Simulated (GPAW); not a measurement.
Records of electronic-structure calculations.

```cif
data_kcl
_symmetry_space_group_name_H-M 'Fm-3m'
_symmetry_Int_Tables_number 225
_cell_length_a 6.2929
_cell_length_b 6.2929
_cell_length_c 6.2929
_cell_angle_alpha 90.000
_cell_angle_beta 90.000
_cell_angle_gamma 90.000
_cell_volume 249.21
loop_
_atom_site_label
_atom_site_type_symbol
_atom_site_symmetry_multiplicity
_atom_site_Wyckoff_symbol
_atom_site_fract_x
_atom_site_fract_y
_atom_site_fract_z
_atom_site_occupancy
K1 K 4 a 0.00000 0.00000 0.00000 1
Cl1 Cl 4 b 0.50000 0.00000 0.00000 1
_calc_subject 'How KCl (Sylvite) absorbs and reflects light'
_calc_method 'DFT, LDA, plane-wave PAW (GPAW data sets), scalar-relativistic, RPA, optical limit (and 2 further levels or steps)'
_calc_program 'GPAW 26.7.0'
_calc_settings_of_one_run 'response mesh 11×11×11, line width 0.1 eV, local field cutoff 50 eV, cutoff 450 eV, RPA kernel'
_calc_cost '3 runs, 1.9 min in all on 1 thread of Arm Neoverse V2, shared host (the runs of this entry)'
_calc_notes 'Excitons and phonon-assisted transitions are missing; LDA gaps are as a rule too small, which pulls the onset down and ε∞ up. Distinct maxima of Im ε, read by a parabola through the highest points, lie at 7.71 eV (3.0), 8.34 eV (2.0), 10.64 eV (2.6) and 17.27 eV (1.4).'
_calc_electronic_dielectric_constant_eps_infinity_mean_over_x_y_and_z_by_symmetry_where_fewer_were_run_rpa '2.27'
_calc_main_peak_of_im_epsilon_first_axis '7.71 eV'
_calc_centre_of_weight_of_the_strongest_loss_peak_in_the_window_first_axis '12.7 eV'
```

[Machine, clock and banner lines and Python warnings are left out of the logs.]

[Logs are printed without paths, hosts, clocks, repeated set-up lines and the standing remarks that a program may print on its own settings, such as how far it seeks lower states.]

[Hosts, paths, dates, database ids (printed as entryN), source tags and the programs' standing remarks are cut or masked in the printed files.]
